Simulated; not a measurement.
# Effective band structure of LaSi2 with random displacements of 0.16 Å, part 2 of 3

How much of the parent's band structure survives atomic motion in LaSi2 with random displacements of 0.16 Å? Spin–orbit coupling is left out of the bands unless a step names it.

DFT, LDA+U, plane-wave PAW, default files, scalar-relativistic.

So far: Set-up; Unfolding onto the small cell.

## 2. Unfolding onto the small cell (continued)

The intensity has structure finer than the step of the table below, so its rows give means over 0.5 eV, whole bins alone (the curve runs from -18.9 to 1.43 eV). Peaks (eV: height): Si K-beta -16.77: 13.0, -4.08: 99.9, -2.17: 99.9; Si K-beta, E along x -2.17: 130; Si K-beta, E along y -2.17: 132; Si K-beta, E along z -4.08: 116; Si L2,3 -10.07: 99.1, -8.07: 57.4, -0.17: 31.6.

Shapes are the site's partial DOS without matrix elements, which overweights lines from ligand s bands. The intensity by emission energy less the core level's binding energy, zero at the Fermi level; means over each step; values in % of the unpolarised maximum:

| emission energy less the core level's binding energy (eV) | Si K-beta | Si K-beta, E along x | Si K-beta, E along y | Si K-beta, E along z | Si L2,3 |
| --- | --- | --- | --- | --- | --- |
| -18.5 | 1.41 | 1.42 | 1.43 | 1.38 | 0.555 |
| -18.0 | 2.51 | 2.54 | 2.57 | 2.42 | 1.06 |
| -17.5 | 5.57 | 5.66 | 5.74 | 5.30 | 3.43 |
| -17.0 | 11.3 | 11.4 | 11.7 | 10.8 | 9.57 |
| -16.5 | 10.8 | 10.7 | 11.0 | 10.6 | 5.47 |
| -16.0 | 5.21 | 5.12 | 5.24 | 5.26 | 1.64 |
| -15.5 | 2.51 | 2.46 | 2.51 | 2.57 | 0.871 |
| -15.0 | 1.58 | 1.54 | 1.56 | 1.65 | 0.704 |
| -14.5 | 1.23 | 1.18 | 1.18 | 1.32 | 0.700 |
| -14.0 | 1.09 | 1.03 | 1.03 | 1.21 | 0.785 |
| -13.5 | 1.07 | 1.00 | 0.986 | 1.24 | 0.961 |
| -13.0 | 1.15 | 1.05 | 1.03 | 1.37 | 1.28 |
| -12.5 | 1.33 | 1.19 | 1.15 | 1.63 | 1.88 |
| -12.0 | 1.68 | 1.48 | 1.42 | 2.15 | 3.43 |
| -11.5 | 2.49 | 2.13 | 2.02 | 3.31 | 10.4 |
| -11.0 | 4.32 | 3.63 | 3.40 | 5.94 | 28.6 |
| -10.5 | 7.75 | 6.42 | 5.89 | 10.9 | 59.5 |
| -10.0 | 11.8 | 9.58 | 8.66 | 17.2 | 90.4 |
| -9.5 | 14.3 | 11.2 | 10.3 | 21.5 | 71.0 |
| -9.0 | 15.5 | 11.8 | 11.1 | 23.6 | 63.0 |
| -8.5 | 16.3 | 12.7 | 12.1 | 24.1 | 43.9 |
| -8.0 | 19.4 | 15.3 | 14.8 | 28.1 | 54.3 |
| -7.5 | 18.1 | 14.7 | 14.2 | 25.2 | 36.8 |
| -7.0 | 17.7 | 15.4 | 14.6 | 23.3 | 26.3 |
| -6.5 | 21.7 | 19.6 | 18.3 | 27.3 | 26.3 |
| -6.0 | 29.4 | 26.0 | 23.7 | 38.4 | 31.0 |
| -5.5 | 30.6 | 27.2 | 25.6 | 39.0 | 21.8 |
| -5.0 | 37.2 | 35.3 | 33.3 | 42.9 | 9.41 |
| -4.5 | 73.8 | 70.1 | 65.7 | 85.5 | 8.52 |
| -4.0 | 96.2 | 87.4 | 91.1 | 110 | 7.57 |
| -3.5 | 81.2 | 77.3 | 84.8 | 81.4 | 7.14 |
| -3.0 | 76.9 | 81.0 | 87.3 | 62.3 | 7.08 |
| -2.5 | 89.8 | 110 | 115 | 43.9 | 7.56 |
| -2.0 | 91.5 | 119 | 119 | 36.4 | 10.7 |
| -1.5 | 54.0 | 67.5 | 65.1 | 29.3 | 7.81 |
| -1.0 | 34.7 | 38.8 | 38.2 | 26.8 | 15.4 |
| -0.5 | 30.7 | 32.6 | 32.0 | 26.4 | 23.3 |
| 0.0 | 21.2 | 21.5 | 21.3 | 17.7 | 17.0 |
| 0.5 | 7.38 | 7.61 | 7.59 | 5.86 | 0.423 |
| 1.0 | 3.81 | 4.08 | 4.08 | 3.00 | 0.233 |

Sums over each group's atoms; left-over states aren't shared out by site. Site centres, by row:

| group | element | shell | occupied states | centre of occupied part (eV) | centre up to the window's top (eV) |
| --- | --- | --- | --- | --- | --- |
| La | La | 6s | 3.186 | -7.016 | -4.674 |
| La | La | 5p | 44.85 | -16.69 | -16.69 |
| La | La | 6p | 2.739 | -6.21 | -5.837 |
| La | La | 5d | 20.29 | -3.286 | -1.119 |
| La | La | 4f | 0.7354 | -2.818 | 0.571 |
| Si | Si | 3s | 19.15 | -7.963 | -6.385 |
| Si | Si | 3p | 44.06 | -4.459 | -3.399 |

Window up to 2.5 eV. Shell moments, by row:

| element | shell | occupied states an atom | centre of occupied part (eV) | rms width of occupied part (eV) | centre up to the window's top (eV) | rms width up to the window's top (eV) |
| --- | --- | --- | --- | --- | --- | --- |
| La | 6s | 0.3983 | -7.016 | 4.281 | -4.674 | 5.312 |
| La | 5p | 5.606 | -16.69 | 0.2109 | -16.69 | 0.2109 |
| La | 6p | 0.3424 | -6.21 | 3.369 | -5.837 | 3.667 |
| La | 5d | 2.536 | -3.286 | 3.067 | -1.119 | 3.301 |
| La | 4f | 0.09193 | -2.818 | 2.897 | 0.571 | 2.399 |
| Si | 3s | 1.197 | -7.963 | 3.36 | -6.385 | 4.634 |
| Si | 3p | 2.754 | -4.459 | 3.528 | -3.399 | 3.897 |

The broadened DOS, unweighted empty DOS by E, zero at the Fermi level; read off at these points:

| E (eV) | broadened DOS, unweighted empty DOS (states/eV/cell) |
| --- | --- |
| -0.93 | 0.00220 |
| -0.82 | 0.00881 |
| -0.62 | 0.0940 |
| -0.53 | 0.251 |
| -0.42 | 0.589 |
| -0.23 | 2.22 |
| -0.12 | 3.63 |
| -0.03 | 5.31 |
| 0.17 | 8.69 |
| 0.28 | 10.00 |
| 0.38 | 11.0 |
| 0.57 | 12.2 |
| 0.68 | 12.7 |
| 0.78 | 13.3 |
| 0.97 | 14.4 |
| 1.07 | 14.9 |
| 1.18 | 15.2 |
| 1.38 | 15.6 |
| 1.48 | 15.7 |
| 1.57 | 15.8 |
| 1.77 | 16.1 |
| 1.88 | 16.2 |

The spectra weight each projected shell by its atomic cross section (Dirac–Hartree–Slater) and angular factor, for linear light with the analyser at 54.7° from the polarisation. Broadening, on top of any smearing of the DOS itself: a Gaussian of 0.6 eV and a Lorentzian of 0.05 eV plus 0.03 times the binding energy (full widths), Fermi edge at 300 K. Curves are cut 10 eV under the photon energy, above any shell that the free atom's threshold puts out of reach, or at the lower edge of the window: 11.2 eV at 21.2 eV, 18.9 eV at 150 eV, 18.9 eV at 400 eV, 18.9 eV at 1486.7 eV and 18.9 eV at 8047.8 eV. Dipole terms alone, which is rough above 3 keV; no background, satellites or final-state effects.

Share of each shell in the spectrum's area (%), by photon energy:

| shell | 21.2 eV | 150 eV | 400 eV | 1486.7 eV | 8047.8 eV |
| --- | --- | --- | --- | --- | --- |
| La 5p | 0.0 | 33.8 | 49.5 | 70.8 | 87.4 |
| La 5d | 88.3 | 4.3 | 14.1 | 13.4 | 4.2 |
| La 4f | 0.3 | 9.6 | 4.6 | 0.7 | 0.0 |
| Si 3s | 3.0 | 17.7 | 14.6 | 10.4 | 6.6 |
| Si 3p | 8.0 | 34.0 | 16.5 | 4.0 | 0.5 |

Cross sections used, in Mb an electron:

| shell | 21.2 eV | 150 eV | 400 eV | 1486.7 eV | 8047.8 eV |
| --- | --- | --- | --- | --- | --- |
| La 5p | - | 0.034 | 0.011 | 0.0016 | 4.0e-5 |
| La 5d | 3.4 | 0.0094 | 0.0071 | 6.5e-4 | 4.3e-6 |
| La 4f | 0.28 | 0.58 | 0.064 | 8.8e-4 | 8.1e-7 |
| Si 3s | 0.13 | 0.041 | 0.0078 | 5.3e-4 | 7.1e-6 |
| Si 3p | 0.15 | 0.034 | 0.0038 | 8.8e-5 | 2.4e-7 |

At the Fermi level the DOS is 11.46 states/eV a cell, and on the broadened curves La 5d holds 40 % of the total there.

## 3. The host crystal

System of this step: LaSi2. It takes space group I4_1/amd (No. 141, tetragonal). The conventional cell has a = 4.281 Å, b = 4.281 Å, c = 13.750 Å, α = 90.00°, β = 90.00°, γ = 90.00°. La has 12 Si at 3.13 to 3.24 Å nearest. Si has 3 Si at 2.31 to 2.42 Å and 6 La at 3.13 to 3.24 Å nearest. Farther neighbours are not listed.

The perfect host is the reference for the supercell.

File input.yaml:

```yaml
crystal:
  lattice:
    - [-2.1405, 2.1405, 6.875]
    - [2.1405, -2.1405, 6.875]
    - [2.1405, 2.1405, -6.875]
  atoms:
    - { symbol: La, position: [0.75, 0.25, 0.5] }
    - { symbol: La, position: [0.0, 0.0, 0.0] }
    - { symbol: Si, position: [0.584, 0.584, 0.0] }
    - { symbol: Si, position: [0.334, 0.834, 0.5] }
    - { symbol: Si, position: [0.166, 0.666, 0.5] }
    - { symbol: Si, position: [0.416, 0.416, 0.0] }
kpoints:
  mp_grid: { grid: [14, 14, 14] }
  band_path:
    path:
      - [0.0, 0.0, 0.0]
      - [0.0, 0.0, 0.5]
      - [0.25, 0.25, 0.25]
      - [0.0, 0.5, 0.0]
      - [0.0, 0.0, 0.0]
      - [0.5, 0.5, -0.5]
      - [0.274234, 0.725766, -0.274234]
    npoints: 11
scf:
  occupations: { method: fermi_dirac, width: 0.05 }
  n_extra_bands: 12
hamiltonian:
  xc: lda
  pseudopotentials: { kind: paw }
  hubbard: [{ species: La, l: f, u_eff: 6 }]
output:
  forces: true
  stress: true
  dos:
    projected: true
    de: 0.05
    e_range: [-30, 12]
    nscf_kmesh: { grid: [18, 18, 18] }
  fatbands: true
```

Command:

```
dft run input.yaml --threads 4 --pin off --max-ram 10240MiB --backend cpu --events-out ev --progress --plain --runs-dir out
```

Numbers of over 12 decimals in the logs are rounded to 6 here.

Log:

```text
basis.fft_grid_basis auto: the FFT boxes are laid along the combinations [[1, 0, 1], [0, 1, 1], [0, 0, 1]] of the cell's own vectors, 4.281, 4.281 and 7.512 Å long. The dense box has 30×30×54 points. Along the cell's own vectors, as sized, it would have 54×54×54, 3.24 times as many. Of the 16 symmetry operations that the crystal satisfies within crystal.symmetry.tolerance (time reversal apart; of a slab, those that k [...]
[...]
Crystal: 6 atoms, lattice volume = 125.998 Å³
Basis set: ecut = 420 eV, 2447 PW (Γ), FFT grids on a1+a3, a2+a3, a3
Bands: 31, of which v1, the nominal top of the filled ones, is band 19 counted from 1 (18 counted from 0)
Symmetry: 16 space group operations
[...]
k-points: 244 of 2744
[...]
SCF iter   6: F=-14590.376011 eV  HF=-14590.376011 eV  |F-HF|=3.85e-9  |Δ(HF+E_count)|=   1.29e-7  Δρ=5.88e-6  dr2=5.30e-8  ethr=2.63e-10  ⟨swp⟩=15.6  Hψ=49593  notcnv=0
SCF 1 converged in 6 iterations: F = -14590.376011 eV  dr2 = 5.30e-8
[...]
NSCF: frozen V_eff on 67 k-points
[...]
SCF converged after 6 iterations
Free energy (F): -14590.376011 eV
[...]
Internal energy: -14590.352733 eV  (E = F + TS)
E sigma→0 (E₀):  -14590.364372 eV
Entropy (-TS):   -0.023278 eV (-3.880 meV/atom)
Fermi energy:    11.276796 eV
[...]
--- Forces (eV/Å), atoms counted from 1 ---
  atom   1  La     0.00000000     0.00000000     0.00000000
  atom   2  La     0.00000000     0.00000000     0.00000000
  atom   3  Si    -0.00000000    -0.00000000     0.23939737
  atom   4  Si     0.00000000    -0.00000000     0.23939737
  atom   5  Si    -0.00000000    -0.00000000    -0.23939737
  atom   6  Si     0.00000000    -0.00000000    -0.23939737
  max |Σ_I F_I| component: 5.55e-17 eV/Å
--- Stress (GPa, compression-positive) ---
       -0.700521       0.000000      -0.000000
        0.000000      -0.700521      -0.000000
        0.000000       0.000000       0.534838
  P = ⅓ Tr σ = -0.2887 GPa (-2.887 kbar)
--- Band table (eV; the first three rows and the last of 244) ---
  k-point 0: bands = [... 15 lower, 8.8636, 8.8636, 10.2676, 10.4324, 11.5144, 12.1591, 12.3433, 12.9465, ... 8 higher]
  k-point 1: bands = [... 15 lower, 8.8909, 8.9414, 10.3352, 10.7561, 11.3916, 11.8322, 11.9084, 12.9304, ... 8 higher]
  k-point 2: bands = [... 15 lower, 9.1023, 9.8153, 10.5033, 10.6096, 11.2214, 11.3056, 12.0094, 12.0950, ... 8 higher]
  k-point 243: bands = [... 15 lower, 8.7532, 8.7593, 8.7593, 11.7782, 11.7782, 12.5121, 12.5121, 12.9019, ... 8 higher]
Occupation matrices written to <dir>
```

Elapsed: 41 s, on 4 threads of Arm Neoverse V2, shared host; peak memory 2.4 GiB.

Numbers from this step:

```
free energy             : -14590.3760 eV
energy at zero smearing : -14590.3644 eV
smearing term TS        : 0.02328 eV
Fermi energy            : 11.28 eV
symmetry operations     : 16
pressure                : -0.2887 GPa
DOS at the Fermi level  : 3.013 states/eV/cell
```

Electronic bands along the path, in eV, zero at the Fermi level; # counts the bands kept:

| point | #8 | #9 | #10 | #11 | #12 | #13 | #14 | #15 |
| --- | --- | --- | --- | --- | --- | --- | --- | --- |
| Γ | -2.41 | -2.41 | -1.00 | -0.84 | 0.24 | 0.89 | 1.07 | 1.67 |
| 0.45 of the way | -2.03 | -1.54 | -0.61 | -0.37 | -0.11 | 0.04 | 0.18 | 1.72 |
| X | -2.96 | -2.01 | -2.01 | 0.91 | 0.91 | 2.86 | 2.86 | 3.54 |
| 0.45 of the way | -2.96 | -2.01 | -2.01 | 0.85 | 0.85 | 3.04 | 3.04 | 3.55 |
| P | -2.96 | -2.00 | -2.00 | 0.78 | 0.78 | 3.45 | 3.45 | 3.54 |
| 0.45 of the way | -2.39 | -2.04 | -2.03 | -0.06 | 1.15 | 1.65 | 1.74 | 2.45 |
| N | -2.34 | -1.68 | -1.10 | -1.01 | -0.81 | 0.44 | 1.81 | 2.49 |
| 0.45 of the way | -2.42 | -1.77 | -0.99 | -0.65 | -0.32 | 0.63 | 1.14 | 1.19 |
| Γ | -2.41 | -2.41 | -1.00 | -0.84 | 0.24 | 0.89 | 1.07 | 1.67 |
| 0.45 of the way | -2.46 | -2.46 | -1.89 | 0.23 | 0.68 | 0.91 | 0.91 | 1.19 |
| M | -2.52 | -2.51 | -2.51 | 0.51 | 0.51 | 1.24 | 1.24 | 1.63 |
| 0.45 of the way | -2.46 | -2.29 | -0.95 | -0.90 | -0.79 | 1.32 | 1.77 | 2.31 |
| S | -2.63 | -2.18 | -1.49 | -0.95 | 0.10 | 1.27 | 1.51 | 1.66 |

Of the projections kept (La s, La p, La d, La f, Si s, Si p, not projected), the largest for each band there; the rest of the weight can lie on other orbitals:

| point | #8 | #9 | #10 | #11 | #12 | #13 | #14 | #15 |
| --- | --- | --- | --- | --- | --- | --- | --- | --- |
| Γ | Si p 0.71 | Si p 0.71 | La d 0.86 | Si s 0.43 | Si s 0.47 | La d 0.45 | La d 0.91 | Si p 0.53 |
| X | Si p 0.57 | Si p 0.72 | Si p 0.72 | Si s 0.37 | Si s 0.37 | Si p 0.26 | Si p 0.26 | La d 0.62 |
| P | Si p 0.57 | Si p 0.71 | Si p 0.71 | Si s 0.36 | Si s 0.36 | La f 0.36 | La f 0.36 | La d 0.72 |
| N | Si p 0.54 | Si p 0.55 | La d 0.62 | Si p 0.70 | Si s 0.40 | La d 0.82 | La d 0.36 | La d 0.60 |
| Γ | Si p 0.71 | Si p 0.71 | La d 0.86 | Si s 0.43 | Si s 0.47 | La d 0.45 | La d 0.91 | Si p 0.53 |
| M | Si p 0.69 | La d 0.60 | La d 0.60 | Si p 0.81 | Si p 0.81 | La d 0.39 | La d 0.39 | La d 0.89 |

Simulated valence spectra by photon energy, shown to 13 eV, since a deeper line would dwarf them at some energies; the 100 % can be that line's tail at the edge; this run's widths, added to any smearing of the DOS itself: Gaussian 0.35 eV, Lorentzian 0.05 eV plus 0.03 an eV of depth. Intensity against binding energy, zero at the Fermi level; values in % of the maximum within 13 eV:

| binding energy (eV) | 21.2 eV | 60 eV | 1486.7 eV | 5950 eV |
| --- | --- | --- | --- | --- |
| -1.0 | 0.522 | 0.706 | 0.947 | 1.67 |
| -0.5 | 1.16 | 1.43 | 1.74 | 2.59 |
| 0.0 | 25.5 | 29.9 | 32.5 | 37.4 |
| 0.5 | 37.8 | 40.5 | 46.0 | 52.4 |
| 1.0 | 33.9 | 30.5 | 37.9 | 42.8 |
| 1.5 | 41.9 | 35.8 | 41.6 | 42.8 |
| 2.0 | 93.0 | 89.4 | 92.5 | 92.6 |
| 2.5 | 58.4 | 64.9 | 60.3 | 61.3 |
| 3.0 | 25.1 | 40.3 | 30.7 | 34.9 |
| 3.5 | 22.0 | 40.3 | 28.5 | 33.2 |
| 4.0 | 27.3 | 63.8 | 36.7 | 37.6 |
| 4.5 | 19.1 | 46.5 | 28.1 | 31.6 |
| 5.0 | 5.55 | 13.7 | 10.7 | 14.9 |
| 5.5 | 6.29 | 18.7 | 16.5 | 24.8 |
| 6.0 | 7.98 | 27.0 | 24.0 | 36.8 |
| 6.5 | 5.35 | 17.9 | 17.8 | 28.3 |
| 7.0 | 5.30 | 15.9 | 17.4 | 28.1 |
| 7.5 | 7.31 | 19.8 | 23.0 | 37.2 |
| 8.0 | 11.2 | 29.1 | 35.0 | 56.5 |
| 8.5 | 7.96 | 21.2 | 26.8 | 44.7 |
| 9.0 | 9.35 | 26.6 | 35.0 | 59.5 |
| 9.5 | 11.9 | 31.3 | 42.9 | 73.3 |
| 10.0 | 13.9 | 38.3 | 55.5 | 97.2 |
| 10.5 | 6.58 | 23.9 | 36.0 | 68.2 |
| 11.0 | 2.23 | 11.1 | 18.2 | 38.5 |
| 11.5 | - | 4.73 | 9.26 | 22.0 |
| 12.0 | - | 2.38 | 6.23 | 16.8 |
| 12.5 | - | 1.97 | 6.37 | 18.3 |

Maxima picked by a test of local sharpness, so broad peaks and shoulders can be missing; peaks within 0.45 eV of a curve's cut are left out. Valence peaks, by row:

| photon energy (eV) | binding energy (eV) | height (% of the maximum within 13 eV) | main shell | its share (%) |
| --- | --- | --- | --- | --- |
| 21.2 | 10 | 14 | La 5d | 75.38 |
| 21.2 | 8.1 | 11.44 | La 5d | 77.77 |
| 21.2 | 5.85 | 8.51 | La 5d | 70.23 |
| 21.2 | 4.15 | 29.99 | La 5d | 78.77 |
| 21.2 | 3.25 | 26.26 | La 5d | 85.93 |
| 21.2 | 2.15 | 100 | La 5d | 93.15 |
| 21.2 | 0.25 | 41.72 | La 5d | 93.75 |
| 60 | 16.7 | 173.8 | La 5p | 94.12 |
| 60 | 10.05 | 38.95 | Si 3s | 73.9 |
| 60 | 8.1 | 29.67 | Si 3s | 54.97 |
| 60 | 5.9 | 28.37 | Si 3p | 52.43 |
| 60 | 4.15 | 70.32 | Si 3p | 79.89 |
| 60 | 3.3 | 44.21 | Si 3p | 70.64 |
| 60 | 2.15 | 100 | Si 3p | 58.27 |
| 60 | 0.25 | 47.61 | Si 3p | 30.88 |
| 1487 | 16.7 | 825 | La 5p | 99.11 |
| 1487 | 10.05 | 56.65 | Si 3s | 75.74 |
| 1487 | 8.1 | 35.9 | Si 3s | 67.7 |
| 1487 | 5.9 | 24.84 | Si 3s | 57.19 |
| 1487 | 4.15 | 40.52 | La 5d | 48.08 |
| 1487 | 3.25 | 33.3 | La 5d | 55.87 |
| 1487 | 2.15 | 100 | La 5d | 76.81 |
| 1487 | 0.25 | 51.88 | La 5d | 62.17 |
| 5950 | 16.7 | 2576 | La 5p | 99.59 |
| 5950 | 10.1 | 99.98 | Si 3s | 77.76 |
| 5950 | 8.1 | 58.08 | Si 3s | 75.62 |
| 5950 | 5.9 | 37.82 | Si 3s | 67.87 |
| 5950 | 4.2 | 41.81 | La 5d | 46.69 |
| 5950 | 3.3 | 39.45 | La 5d | 47.54 |
| 5950 | 2.15 | 100 | La 5d | 78.04 |
| 5950 | 0.25 | 58.86 | La 5d | 55.68 |

The spectra weight each projected shell by its atomic cross section (Dirac–Hartree–Slater) and angular factor, for unpolarised light with the analyser at 90° from the beam. Broadening, on top of any smearing of the DOS itself: a Gaussian of 0.35 eV and a Lorentzian of 0.05 eV plus 0.03 times the binding energy (full widths), Fermi edge at 77 K. Curves are cut 10 eV under the photon energy, above any shell that the free atom's threshold puts out of reach, or at the lower edge of the window: 11.2 eV at 21.2 eV, 18.6 eV at 60 eV, 18.6 eV at 1486.7 eV and 18.6 eV at 5950 eV. Dipole terms alone, which is rough above 3 keV; no background, satellites or final-state effects.

How the area divides among the shells (%):

| shell | 21.2 eV | 60 eV | 1486.7 eV | 5950 eV |
| --- | --- | --- | --- | --- |
| La 5p | 0.0 | 33.5 | 71.6 | 85.8 |
| La 5d | 87.5 | 12.5 | 12.6 | 4.9 |
| La 4f | 0.3 | 4.3 | 0.6 | 0.0 |
| Si 3s | 3.8 | 17.2 | 11.0 | 7.6 |
| Si 3p | 8.0 | 32.1 | 3.5 | 0.6 |

Cross sections used, in Mb an electron:

| shell | 21.2 eV | 60 eV | 1486.7 eV | 5950 eV |
| --- | --- | --- | --- | --- |
| La 5p | - | 0.15 | 0.0016 | 8.5e-5 |
| La 5d | 3.4 | 0.10 | 6.5e-4 | 1.2e-5 |
| La 4f | 0.28 | 1.3 | 8.8e-4 | 3.1e-6 |
| Si 3s | 0.13 | 0.15 | 5.3e-4 | 1.6e-5 |
| Si 3p | 0.15 | 0.13 | 8.8e-5 | 7.5e-7 |

At the Fermi level the DOS is 3.01 states/eV a cell, and on the broadened curves La 5d holds 38 % of the total there.

[end of part 2 of 3]

[Logs are printed without paths, hosts, clocks, repeated set-up lines and the standing remarks that a program may print on its own settings, such as how far it seeks lower states.]

[Hosts, paths, dates, database ids (printed as entryN), source tags and the programs' standing remarks are cut or masked in the printed files.]

[Maps of the electrostatic potential energy from the program leave out the sawtooth potential of an applied field or a dipole correction, so their vacuum need not be flat; work functions include it.]
